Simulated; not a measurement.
# The InAs/GaSb superlattice along [001]: levels across the interface

Wanted: how the levels line up in the InAs/GaSb superlattice along [001]. Spin–orbit coupling is left out of the bands throughout.

Main program and level: unnamed code; DFT, LDA, plane-wave PAW, default files, scalar-relativistic.

### Step 1. Starting point

The cell holds 16 atoms: 4 In, 4 As, 4 Ga and 4 Sb. Cell: a = 4.268 Å, b = 4.268 Å, c = 24.488 Å, α = 90.0°, β = 90.0°, γ = 90.0°. It derives from InAs and GaSb. How the cell was made: superlattice; lower half InAs; upper half GaSb; 8 atomic planes a side; in-plane lattice 6.036 Å as the cubic edge. The structure's axis is c.

### Step 2. Relaxation

Atoms near a foreign or missing neighbour move off the ideal sites, so they are relaxed first.

input.yaml

```yaml
crystal:
  lattice:
    - [4.2680965312, 0.0, 0.0]
    - [0.0, 4.2680965312, 0.0]
    - [0.0, 0.0, 24.4884]
  atoms:
    - { symbol: In, position: [0.0, 0.0, 0.0] }
    - { symbol: As, position: [0.5, 0.0, 0.0616210124] }
    - { symbol: In, position: [0.5, 0.5, 0.1232420248] }
    - { symbol: As, position: [0.0, 0.5, 0.1848630372] }
    - { symbol: In, position: [0.0, 0.0, 0.2464840496] }
    - { symbol: As, position: [0.5, 0.0, 0.308105062] }
    - { symbol: In, position: [0.5, 0.5, 0.3697260744] }
    - { symbol: As, position: [0.0, 0.5, 0.4313470868] }
    - { symbol: Ga, position: [0.0, 0.0, 0.4929680992] }
    - { symbol: Sb, position: [0.5, 0.0, 0.5563470868] }
    - { symbol: Ga, position: [0.5, 0.5, 0.6197260744] }
    - { symbol: Sb, position: [0.0, 0.5, 0.683105062] }
    - { symbol: Ga, position: [0.0, 0.0, 0.7464840496] }
    - { symbol: Sb, position: [0.5, 0.0, 0.8098630372] }
    - { symbol: Ga, position: [0.5, 0.5, 0.8732420248] }
    - { symbol: Sb, position: [0.0, 0.5, 0.9366210124] }
kpoints:
  mp_grid: { grid: [6, 6, 1] }
scf:
  occupations: { method: fermi_dirac, width: 0.02 }
  n_extra_bands: 16
hamiltonian:
  xc: lda
  pseudopotentials: { kind: paw }
output:
  forces: true
relax:
  f_tol: 0.03
  max_steps: 40
  cell: { fix: [a, b, angles] }
```

The run is started by

```sh
$ dft run input.yaml --threads 4 --pin off --max-ram 11264MiB --backend cpu --events-out ev --progress --plain --runs-dir out
```

Numbers of over 12 decimals in the logs are rounded to 6 here.

What it wrote:

```text
scf.n_extra_bands = 16 over 112 filled bands (N_el = 224.0): the run solves 128 bands
Engine: dft, x86_64-unknown-linux-gnu
Pseudopotentials: kind: paw
Pseudopotential: In, paw, valence charge 13, recommended cutoff 420 eV (normal), In.paw
Pseudopotential: As, paw, valence charge 15, recommended cutoff 420 eV (normal), As.paw
Pseudopotential: Ga, paw, valence charge 13, recommended cutoff 420 eV (normal), Ga.paw
Pseudopotential: Sb, paw, valence charge 15, recommended cutoff 420 eV (normal), Sb.paw
Functional definition: SPW92
  exchange = slater_x
  correlation = pw_c
Crystal: 16 atoms, lattice volume = 446.097 Å³
Basis set: ecut = 420 eV, 8665 PW (Γ)
Bands: 128, of which v1, the nominal top of the filled ones, is band 112 counted from 1 (111 counted from 0)
Symmetry: 4 space group operations
Space group: Pmm2 (ITA 25), of the structure as read, at distance tolerance 7.6e-5 Å
k-points: 16 of 36
Non-local potential: In, projectors of the file, l = 0: 2, l = 1: 2, l = 2: 2, l = 3: 2
Non-local potential: As, projectors of the file, l = 0: 2, l = 1: 2, l = 2: 3, l = 3: 1
Non-local potential: Ga, projectors of the file, l = 0: 2, l = 1: 2, l = 2: 3, l = 3: 1
Non-local potential: Sb, projectors of the file, l = 0: 2, l = 1: 2, l = 2: 2, l = 3: 2
PAW form: soft (Blöchl's): semilocal exchange-correlation on the pseudo side does not see the compensation charge
PAW frozen core: In, regenerated for the run's functional, and the local potential with it (the file was generated under x = pbe(κ = 0.804, μ = 0.219515), c = pbe(β = 0.066725))
PAW frozen core: As, regenerated for the run's functional, and the local potential with it (the file was generated under x = pbe(κ = 0.804, μ = 0.219515), c = pbe(β = 0.066725))
PAW frozen core: Ga, regenerated for the run's functional, and the local potential with it (the file was generated under x = pbe(κ = 0.804, μ = 0.219515), c = pbe(β = 0.066725))
PAW frozen core: Sb, regenerated for the run's functional, and the local potential with it (the file was generated under x = pbe(κ = 0.804, μ = 0.219515), c = pbe(β = 0.066725))
PAW one-centre angular grid: In, 590 points (default); XC on 64 Gauss nodes
PAW one-centre angular grid: As, 590 points (default); XC on 64 Gauss nodes
PAW one-centre angular grid: Ga, 590 points (default); XC on 64 Gauss nodes
PAW one-centre angular grid: Sb, 590 points (default); XC on 64 Gauss nodes
Initial density: superposition of atomic densities (neutral atoms: chi_scale 0, normalization atom), corrected by the library's trained network
Initial wavefunctions: pseudopotential atomic-orbital guess
Functional: x = slater, c = lda
SCF iter   1: F=—  HF=-81096.818264 eV  |F-HF|=—  |Δ(HF+E_count)|=         —  Δρ=6.62e-3  dr2=1.38e-1  ethr=1.77e-3  ⟨swp⟩=6.2  Hψ=8373  notcnv=0  defer=9
preconditioner: auto → LDOS  [metal: Δε(μ)=0.018 eV  Ē_g=13.125 eV  σ=0.020 eV  W_gap=0.22  n_scr=114 (ndim 8)  ℏωp=21.1 eV  f_vac=0.095  D(μ)=1.39/eV (n_scr^D=4)  β→1.0]
SCF iter   2: F=—  HF=-81096.803778 eV  |F-HF|=—  |Δ(HF+E_count)|=   1.45e-2  Δρ=3.50e-3  dr2=5.71e-2  ethr=6.14e-5  ⟨swp⟩=3.0  Hψ=4421  notcnv=0  defer=141
SCF iter   3: F=—  HF=-81096.776200 eV  |F-HF|=—  |Δ(HF+E_count)|=   2.76e-2  Δρ=6.19e-4  dr2=2.25e-3  ethr=2.55e-5  ⟨swp⟩=3.0  Hψ=3923  notcnv=0  defer=141
SCF iter   4: F=—  HF=-81096.775289 eV  |F-HF|=—  |Δ(HF+E_count)|=   9.10e-4  Δρ=1.82e-4  dr2=4.78e-4  ethr=1.00e-6  ⟨swp⟩=2.0  Hψ=3729  notcnv=0  defer=141
SCF iter   5: F=—  HF=-81096.775172 eV  |F-HF|=—  |Δ(HF+E_count)|=   1.17e-4  Δρ=2.54e-5  dr2=6.55e-6  ethr=2.13e-7  ⟨swp⟩=2.0  Hψ=3076  notcnv=0  defer=141
SCF iter   6: F=—  HF=-81096.775219 eV  |F-HF|=—  |Δ(HF+E_count)|=   4.64e-5  Δρ=9.98e-6  dr2=7.94e-7  ethr=2.92e-9  ⟨swp⟩=2.0  Hψ=3773  notcnv=0  defer=141
SCF iter   7: F=—  HF=-81096.775219 eV  |F-HF|=—  |Δ(HF+E_count)|=   8.12e-8  Δρ=3.44e-6  dr2=1.06e-7  ethr=4.46e-11  ⟨swp⟩=5.0  Hψ=7182  notcnv=0
SCF iter   8: F=-81096.775219 eV  HF=-81096.775219 eV  |F-HF|=9.40e-9  |Δ(HF+E_count)|=   1.47e-8  Δρ=1.35e-6  dr2=1.31e-8  ethr=4.46e-11  ⟨swp⟩=4.0  Hψ=6778  notcnv=0
SCF 1 converged in 8 iterations: F = -81096.775219 eV  dr2 = 1.31e-8
  greatest PAW one-centre occupation: 0.999 electrons in one spin orbital (limit 2), on the As atom at site 7 (counted from 0), in its partial waves of l = 2
relax step   1: F+E_penalty+E_count = -81096.77521867 eV  Δ(F+E_penalty+E_count) = +0.000e0 eV  max|allowed force component| = 1.365e0 eV/Å  Δτ_max = 0.0000 Å  P = -0.427 GPa  Ω = 446.097 Å³  fix = [a, b, alpha, beta, gamma]  reactions: a -0.355, b +0.082 GPa  (8 SCF iters, dr2 threshold 1.00e-7 eV, accepted)
Crystal: 16 atoms, lattice volume = 441.232 Å³
Basis set: ecut = 420 eV, 8577 PW (Γ)
Initial density: handed on by an earlier stage of this run
Initial wavefunctions: those handed on with the density
iter 1 solved again at ethr=3.94e-5 eV; its pass at ethr=3.10e-3 eV (dr2=8.82e-2 eV) is discarded
SCF iter   1: F=—  HF=-81096.972729 eV  |F-HF|=—  |Δ(HF+E_count)|=         —  Δρ=5.13e-3  dr2=8.77e-2  ethr=3.94e-5  ⟨swp⟩=3.5  Hψ=10384  notcnv=0
preconditioner: auto → LDOS  [insulator: Δε(μ)=0.081 eV  Ē_g=13.184 eV  σ=0.020 eV  W_gap=0.76  n_scr=114 (ndim 8)  ℏωp=21.2 eV  f_vac=0.075  D(μ)=0.80/eV (n_scr^D=4)  ε∞_Penn≈3.6  β→1.0]
SCF iter   2: F=—  HF=-81096.963068 eV  |F-HF|=—  |Δ(HF+E_count)|=   9.66e-3  Δρ=1.67e-3  dr2=6.42e-2  ethr=3.92e-5  ⟨swp⟩=4.9  Hψ=4306  notcnv=0  defer=1
SCF iter   3: F=—  HF=-81096.955434 eV  |F-HF|=—  |Δ(HF+E_count)|=   7.63e-3  Δρ=5.61e-4  dr2=1.63e-2  ethr=2.87e-5  ⟨swp⟩=3.5  Hψ=3374  notcnv=0  defer=60
SCF iter   4: F=—  HF=-81096.953467 eV  |F-HF|=—  |Δ(HF+E_count)|=   1.97e-3  Δρ=2.27e-4  dr2=1.73e-3  ethr=7.27e-6  ⟨swp⟩=2.2  Hψ=2473  notcnv=0  defer=117
SCF iter   5: F=—  HF=-81096.953223 eV  |F-HF|=—  |Δ(HF+E_count)|=   2.45e-4  Δρ=6.85e-5  dr2=4.57e-5  ethr=7.73e-7  ⟨swp⟩=2.0  Hψ=2524  notcnv=0  defer=117
SCF iter   6: F=—  HF=-81096.953274 eV  |F-HF|=—  |Δ(HF+E_count)|=   5.17e-5  Δρ=2.29e-5  dr2=2.36e-6  ethr=2.04e-8  ⟨swp⟩=2.0  Hψ=3274  notcnv=0  defer=117
SCF iter   7: F=-81096.953274 eV  HF=-81096.953275 eV  |F-HF|=6.76e-7  |Δ(HF+E_count)|=   2.95e-7  Δρ=9.68e-6  dr2=8.77e-7  ethr=7.14e-10  ⟨swp⟩=4.5  Hψ=6827  notcnv=0
SCF 2 converged in 7 iterations: F = -81096.953274 eV  dr2 = 8.77e-7
relax step   2: F+E_penalty+E_count = -81096.95327410 eV  Δ(F+E_penalty+E_count) = -1.781e-1 eV  max|allowed force component| = 8.137e-1 eV/Å  Δτ_max = 0.1947 Å  P = -0.048 GPa  Ω = 441.232 Å³  energy of the carried Pulay correction = +8.760e-4 eV  fix = [a, b, alpha, beta, gamma]  reactions: a +0.411, b -0.287 GPa  (7 SCF iters, dr2 threshold 1.60e-6 eV, accepted)
Crystal: 16 atoms, lattice volume = 439.941 Å³
Basis set: ecut = 420 eV, 8553 PW (Γ)
iter 1 solved again at ethr=2.39e-5 eV; its pass at ethr=3.10e-3 eV (dr2=5.36e-2 eV) is discarded
SCF iter   1: F=—  HF=-81097.046945 eV  |F-HF|=—  |Δ(HF+E_count)|=         —  Δρ=5.07e-3  dr2=5.36e-2  ethr=2.39e-5  ⟨swp⟩=3.1  Hψ=8724  notcnv=0
preconditioner: auto → LDOS  [insulator: Δε(μ)=0.087 eV  Ē_g=13.196 eV  σ=0.020 eV  W_gap=0.78  n_scr=114 (ndim 8)  ℏωp=21.2 eV  f_vac=0.076  D(μ)=0.76/eV (n_scr^D=4)  ε∞_Penn≈3.6  β→1.0]
SCF iter   2: F=—  HF=-81097.035402 eV  |F-HF|=—  |Δ(HF+E_count)|=   1.15e-2  Δρ=1.34e-3  dr2=1.61e-2  ethr=2.39e-5  ⟨swp⟩=3.5  Hψ=4218  notcnv=0
SCF iter   3: F=—  HF=-81097.032227 eV  |F-HF|=—  |Δ(HF+E_count)|=   3.18e-3  Δρ=5.10e-4  dr2=5.74e-3  ethr=7.21e-6  ⟨swp⟩=3.4  Hψ=3573  notcnv=0
SCF iter   4: F=—  HF=-81097.031178 eV  |F-HF|=—  |Δ(HF+E_count)|=   1.05e-3  Δρ=1.88e-4  dr2=8.19e-4  ethr=2.56e-6  ⟨swp⟩=2.8  Hψ=3070  notcnv=0
SCF iter   5: F=—  HF=-81097.031085 eV  |F-HF|=—  |Δ(HF+E_count)|=   9.26e-5  Δρ=4.49e-5  dr2=1.12e-5  ethr=3.66e-7  ⟨swp⟩=2.0  Hψ=2857  notcnv=0
SCF iter   6: F=—  HF=-81097.031082 eV  |F-HF|=—  |Δ(HF+E_count)|=   2.75e-6  Δρ=1.52e-5  dr2=2.13e-6  ethr=7.14e-10  ⟨swp⟩=5.1  Hψ=8397  notcnv=0
SCF iter   7: F=-81097.031082 eV  HF=-81097.031082 eV  |F-HF|=2.10e-7  |Δ(HF+E_count)|=   1.28e-7  Δρ=5.05e-6  dr2=2.57e-7  ethr=7.14e-10  ⟨swp⟩=4.4  Hψ=6176  notcnv=0
SCF 3 converged in 7 iterations: F = -81097.031082 eV  dr2 = 2.57e-7
relax step   3: F+E_penalty+E_count = -81097.03108193 eV  Δ(F+E_penalty+E_count) = -7.781e-2 eV  max|allowed force component| = 8.952e-2 eV/Å  Δτ_max = 0.1018 Å  P = +0.081 GPa  Ω = 439.941 Å³  energy of the carried Pulay correction = +1.110e-3 eV  fix = [a, b, alpha, beta, gamma]  reactions: a +0.326, b -0.095 GPa  (7 SCF iters, dr2 threshold 1.60e-6 eV, accepted)
[...]
relax step   4: F+E_penalty+E_count = -81097.03260363 eV  Δ(F+E_penalty+E_count) = -1.522e-3 eV  max|allowed force component| = 5.522e-3 eV/Å  Δτ_max = 0.0146 Å  P = +0.079 GPa  Ω = 439.957 Å³  energy of the carried Pulay correction = +1.107e-3 eV  fix = [a, b, alpha, beta, gamma]  reactions: a +0.269, b -0.041 GPa  (5 SCF iters, dr2 threshold 5.01e-7 eV, accepted)
Initial wavefunctions: pseudopotential atomic-orbital guess (no wavefunctions were taken with the density)
iter 1 solved again at ethr=1.59e-7 eV; its pass at ethr=3.10e-3 eV (dr2=3.57e-4 eV) is discarded
SCF iter   1: F=—  HF=-81097.031504 eV  |F-HF|=—  |Δ(HF+E_count)|=         —  Δρ=1.63e-5  dr2=5.14e-7  ethr=1.59e-7  ⟨swp⟩=3.1  Hψ=13490  notcnv=0
SCF iter   2: F=—  HF=-81097.031557 eV  |F-HF|=—  |Δ(HF+E_count)|=   5.33e-5  Δρ=8.61e-6  dr2=1.23e-6  ethr=2.30e-10  ⟨swp⟩=2.1  Hψ=3850  notcnv=0
SCF iter   3: F=—  HF=-81097.031557 eV  |F-HF|=—  |Δ(HF+E_count)|=   1.91e-7  Δρ=4.73e-6  dr2=9.85e-7  ethr=2.30e-10  ⟨swp⟩=2.1  Hψ=3842  notcnv=0
SCF iter   4: F=—  HF=-81097.031557 eV  |F-HF|=—  |Δ(HF+E_count)|=   1.51e-7  Δρ=2.27e-6  dr2=5.49e-8  ethr=2.30e-10  ⟨swp⟩=2.0  Hψ=2318  notcnv=0
SCF iter   5: F=—  HF=-81097.031557 eV  |F-HF|=—  |Δ(HF+E_count)|=   1.82e-8  Δρ=4.38e-7  dr2=3.35e-9  ethr=2.45e-11  ⟨swp⟩=2.0  Hψ=3840  notcnv=0
SCF iter   6: F=-81097.031557 eV  HF=-81097.031557 eV  |F-HF|=5.82e-11  |Δ(HF+E_count)|=  8.88e-10  Δρ=7.81e-8  dr2=7.67e-11  ethr=1.00e-12  ⟨swp⟩=3.1  Hψ=8314  notcnv=0
SCF 5 converged in 6 iterations: F = -81097.031557 eV  dr2 = 7.67e-11
relax step   5: F+E_penalty+E_count = -81097.03155698 eV  Δ(F+E_penalty+E_count) = +1.047e-3 eV  max|allowed force component| = 5.524e-3 eV/Å  Δτ_max = 0.0000 Å  P = +0.079 GPa  Ω = 439.957 Å³  fix = [a, b, alpha, beta, gamma]  reactions: a +0.270, b -0.041 GPa  stress off target by 9.96e-3 GPa on what of the cell is left free  SCF on the basis re-selected at this cell (its energy is not comparable with the rows above)  (6 SCF iters)
basis re-selected at this cell: Δ(F+E_penalty+E_count) = +1.047e-3 eV, ΔP = -0.000 GPa vs the last step (what re-selecting the basis moved, of the pressure what is left beyond the Pulay correction that the steps carried, after the strain that the cell walked since its last selection, with what the two solves' SCF thresholds leave and, on support functions, any second-order correction that the steps lacked; it is no measure of the basis error at this ecutwfc). The dense FFT grid was sized anew with the basis: this SCF ran on 30×30×162 points, the steps before it on 30×30×180, so part of this shift can come from that change (see relax.cell in the input reference). [rest of the remark cut]
SCF converged after 6 iterations
Free energy (F): -81097.031557 eV
Harris-Foulkes:  -81097.031557 eV  (|F-HF|=5.82e-11)
Internal energy: -81097.030446 eV  (E = F + TS)
E sigma→0 (E₀):  -81097.031001 eV
Entropy (-TS):   -0.001111 eV (-0.069 meV/atom)
Fermi energy:    7.904930 eV
--- Per-component energies (eV) ---
  E_band       = -2314.825467
  E_kinetic    = 2696.696413
  E_local      = -28804.957431  (includes V_loc(G=0)·N_el)
  E_nonlocal   = 1993.239641
  E_hartree    = 13550.030998
  E_xc         = -1998.556676
  E_vxc        = -1349.022041  (∫ρ·V_xc dr)
  E_paw        = -48438.729989  (= ΣΔE_a)
  E_vpaw       = -3950.843398  (= ΣTr[D̂ρ^β])
  E_aug_tail   = -0.000348  (compensation charges beyond the density's cutoff)
  E_ewald      = -20113.341332
  E_core_change = 18.588280  (= ΣΔE_core)
  E_smearing   = -0.001111  (= −TS)
  E_closure    = -0.000000  (closes the sum)
  Σ components = -81097.031557   (vs F -81097.031557, Δ=0.00e0)
--- Forces (eV/Å), atoms counted from 1 ---
  atom   1  In     0.00000000     0.00000000    -0.00328670
  atom   2  As     0.00000000     0.00000000     0.00189935
  atom   3  In     0.00000000     0.00000000    -0.00141590
  atom   4  As     0.00000000     0.00000000     0.00128757
  atom   5  In     0.00000000     0.00000000    -0.00395593
  atom   6  As     0.00000000     0.00000000    -0.00059637
  atom   7  In     0.00000000     0.00000000    -0.00014909
  atom   8  As     0.00000000     0.00000000     0.00207293
  atom   9  Ga     0.00000000     0.00000000    -0.00552406
  atom  10  Sb     0.00000000     0.00000000     0.00258038
  atom  11  Ga     0.00000000     0.00000000    -0.00166846
  atom  12  Sb     0.00000000     0.00000000     0.00398947
  atom  13  Ga     0.00000000     0.00000000    -0.00048311
  atom  14  Sb     0.00000000     0.00000000     0.00043095
  atom  15  Ga     0.00000000     0.00000000     0.00090145
  atom  16  Sb     0.00000000     0.00000000     0.00390935
  max |Σ_I F_I| component: 8.16e-6 eV/Å
--- Stress (GPa, compression-positive) ---
        0.269507       0.000000       0.000000
        0.000000      -0.041230       0.000000
        0.000000       0.000000       0.009961
  P = ⅓ Tr σ = 0.0794 GPa (0.794 kbar)
--- Relaxed structure (4 steps of the walk, 4 accepted, 1 SCFs on fresh bases) ---
  F+E_penalty+E_count = -81097.03155698 eV   max|allowed force component| = 5.524e-3 eV/Å   (the final SCF, on the basis selected at the relaxed cell)
  cell:  # Å, volume = 439.9575 Å³
    - [4.2680965312, 0.0, 0.0]
    - [0.0, 4.2680965312, 0.0]
    - [0.0, 0.0, 24.151396]
  atoms:
    - { symbol: In, position: [0.0, 0.0, 0.00179563] }
    - { symbol: As, position: [0.500000, 0.0, 0.063832] }
    - { symbol: In, position: [0.500000, 0.500000, 0.126450] }
    - { symbol: As, position: [0.0, 0.500000, 0.188520] }
    - { symbol: In, position: [0.0, 0.0, 0.250916] }
    - { symbol: As, position: [0.500000, 0.0, 0.313061] }
    - { symbol: In, position: [0.500000, 0.500000, 0.375268] }
    - { symbol: As, position: [0.0, 0.500000, 0.438016] }
    - { symbol: Ga, position: [0.0, 0.0, 0.491699] }
    - { symbol: Sb, position: [0.500000, 0.0, 0.554262] }
    - { symbol: Ga, position: [0.500000, 0.500000, 0.616721] }
    - { symbol: Sb, position: [0.0, 0.500000, 0.679359] }
    - { symbol: Ga, position: [0.0, 0.0, 0.742073] }
    - { symbol: Sb, position: [0.500000, 0.0, 0.804631] }
    - { symbol: Ga, position: [0.500000, 0.500000, 0.867580] }
    - { symbol: Sb, position: [0.0, 0.500000, 0.929561] }
```

The job ended after 51 s (4 threads of Intel Xeon 6975P-C (Granite Rapids), shared host; peak memory 1.8 GiB).

Step by step:

| step | energy less that of the first step (eV) | largest force component (eV/Å) | pressure (GPa) | volume (Å³) |
| --- | --- | --- | --- | --- |
| 1 | 0.0000 | 1.3650 | -0.43 | 446.10 |
| 2 | -0.1781 | 0.8137 | -0.05 | 441.23 |
| 3 | -0.2559 | 0.0895 | 0.08 | 439.94 |
| 4 | -0.2574 | 0.0055 | 0.08 | 439.96 |
| 5* | -0.2563 | 0.0055 | 0.08 | 439.96 |

Relaxation steps marked * repeat the geometry before them on a plane-wave basis chosen anew for their cell, so energy and pressure can jump there.

Forces are held to the 4 operations that the run works with; a distortion that breaks them can't arise in this run.

| cell as run | before | after | change |
| --- | --- | --- | --- |
| a (Å) | 4.268 | 4.268 | +0.0 % |
| b (Å) | 4.268 | 4.268 | +0.0 % |
| c (Å) | 24.488 | 24.151 | -1.4 % |
| volume (Å³/atom) | 27.88 | 27.50 | -1.4 % |

The atoms that moved most (Å, as changes of fractional coordinates times the final cell):

| atom | dx | dy | dz | length |
| --- | --- | --- | --- | --- |
| Sb16 | 0.000 | 0.000 | -0.171 | 0.171 |
| As8 | 0.000 | 0.000 | 0.161 | 0.161 |
| Ga15 | 0.000 | 0.000 | -0.137 | 0.137 |
| In7 | 0.000 | 0.000 | 0.134 | 0.134 |
| Sb14 | 0.000 | 0.000 | -0.126 | 0.126 |
| As6 | 0.000 | 0.000 | 0.120 | 0.120 |
| In5 | 0.000 | 0.000 | 0.107 | 0.107 |
| Ga13 | 0.000 | 0.000 | -0.107 | 0.107 |

This step gave:

| Property | Result |
| --- | --- |
| free energy | -81097.0316 eV |
| energy at zero smearing | -81097.0310 eV |
| smearing term TS | 0.001111 eV |
| Fermi energy | 7.905 eV |
| symmetry operations | 4 |
| pressure | 0.07941 GPa |

The relaxation ends with a largest force component of 0.0055 eV/Å.

(Part 1 of 3 ends here.)

[Logs are printed without paths, hosts, clocks, repeated set-up lines and the standing remarks that a program may print on its own settings, such as how far it seeks lower states.]

[Hosts, paths, dates, database ids (printed as entryN), source tags and the programs' standing remarks are cut or masked in the printed files.]

[Maps of the electrostatic potential energy from the program leave out the sawtooth potential of an applied field or a dipole correction, so their vacuum need not be flat; work functions include it.]
